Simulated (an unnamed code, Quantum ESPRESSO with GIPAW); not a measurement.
# SiO2: reducing one 17O shielding tensor by hand

A GIPAW calculation (PBEsol, plane-wave PAW, Quantum ESPRESSO with GIPAW in a patched development version; no macroscopic shape term) gives this shielding tensor, in ppm and Cartesian axes, for one O site of SiO2 (atom 4; bridging Si-O-Si, 153°; site symmetry 2):

```
    195.50       23.43      -20.13
     23.43      222.55      -34.87
    -20.28      -35.13      209.98
```

The cell is the P6_422 form of a database entry, atoms relaxed, static and at 0 K.

**Task.** Find the isotropic shielding, the principal values, span and skew, and the reduced anisotropy and asymmetry.

1. The isotropic value is a third of the trace: (195.50 + 222.55 + 209.98) / 3 = 209.3 ppm.

2. Line positions depend to first order on the symmetric part alone, (σ + σᵀ)/2. The antisymmetric part, at most 0.1 ppm here, drops out. Less the isotropic value, the symmetric part is

```
    -13.84       23.43      -20.20
     23.43       13.21      -35.00
    -20.20      -35.00        0.64
```

3. For this traceless matrix D, let p = tr(D²)/6 = 788.5 and q = det(D)/2 = 22119. With φ = arccos(q / p^(3/2)) / 3 = 0.83°, the eigenvalues are 2√p cos(φ + 120°·m): 56.2, -27.4 and -28.8. So σ11 = 180.6, σ22 = 182.0 and σ33 = 265.5 ppm.

4. Span Ω = σ33 − σ11 = 84.9 ppm. Skew κ = 3(σ_iso − σ22)/Ω = 0.97.

5. In the Haeberlen order, zz is the value farthest from σ_iso (265.5), yy the nearest (182.0). The reduced anisotropy is σ_zz − σ_iso = 56.2 ppm and η = (σ_yy − σ_xx)/(σ_zz − σ_iso) = 0.03.

6. From the shielding alone, a static powder pattern of a rigid site is 84.9 ppm wide, with its peak 83.5 ppm from the most shielded edge; the quadrupolar coupling of this nucleus reshapes it and can swamp it.

Measured cost of this study's runs, whether or not they are used above (PBEsol, SiO2, 9 atoms, k-mesh 4×4×3, cutoff 55 Ry), all on 4 MPI ranks of Intel Xeon Platinum 8488C (Sapphire Rapids), shared host:

| program | run | wall time |
| --- | --- | --- |
| Quantum ESPRESSO's pw.x | SCF | 63 s |
| Quantum ESPRESSO's gipaw.x | NMR shieldings | 3.6 min |

Each time is that of one step. Some steps read the files of earlier runs, which need not all be listed here.

[Banner, clock, file and message-heading lines were taken out of the pw.x and gipaw.x logs.]

[Logs are printed without paths, hosts, clocks, repeated set-up lines and the standing remarks that a program may print on its own settings, such as how far it seeks lower states.]

[Hosts, paths, dates, database ids (printed as entryN), source tags and the programs' standing remarks are cut or masked in the printed files.]

[This study's Quantum ESPRESSO runs used a patched development version (8.0dev).]
